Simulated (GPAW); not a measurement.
Records of electronic-structure calculations.

### How the form of the self-energy moves the gap of NaHF2 (R-3m)

Symmetry: R-3m, No. 166, trigonal system. The conventional cell has a = 3.474 Å, b = 3.474 Å, c = 13.750 Å, α = 90.00°, β = 90.00°, γ = 120.00°. Na has 6 F at 2.32 Å nearest. H has 2 F at 1.13 Å nearest. Nearest to F lie 1 H at 1.13 Å and 3 Na at 2.32 Å. Farther neighbours and most contacts between anions are not listed.

| Quantity | Value |
| --- | --- |
| method | DFT, LDA, plane waves, PAW (and 1 further level or step) |
| program | GPAW 26.7.0 |
| settings of one run | cutoff 600 eV, GPAW PAW setups 1.2.1 data release, 4×4×4 k-mesh, nbands 118 |
| cost | 3 runs, 4.9 min in all on 4 MPI ranks of Arm Neoverse V2, shared host (the runs of this entry) |
| notes | The cell and positions come from the Crystallography Open Database and are kept as given unless a step says otherwise. Bands and cutoff are finite, so the gap is not at the basis limit. The miss can reach some tenths of an eV and take either sign; the mesh is an error of its own. |
| G0W0, Godby-Needs plasmon pole | 11.136 eV |
| G0W0 with rALDA vertex | 11.550 eV |
| known limits | not at the basis limit |

G0W0 with rALDA vertex: +0.414 eV against G0W0, Godby-Needs plasmon pole, at other bands or cutoff, so not like for like. With the rALDA kernel as a vertex the gap is 10.74 eV (in the polarisability), 11.66 eV (in the self-energy) and 11.32 eV (in both), against 11.14 eV without.

[Runs of the session that timed out or met a known fault of the program may be left out.]

[Hosts, paths, dates, database ids (printed as entryN), source tags and the programs' standing remarks are cut or masked in the printed files.]
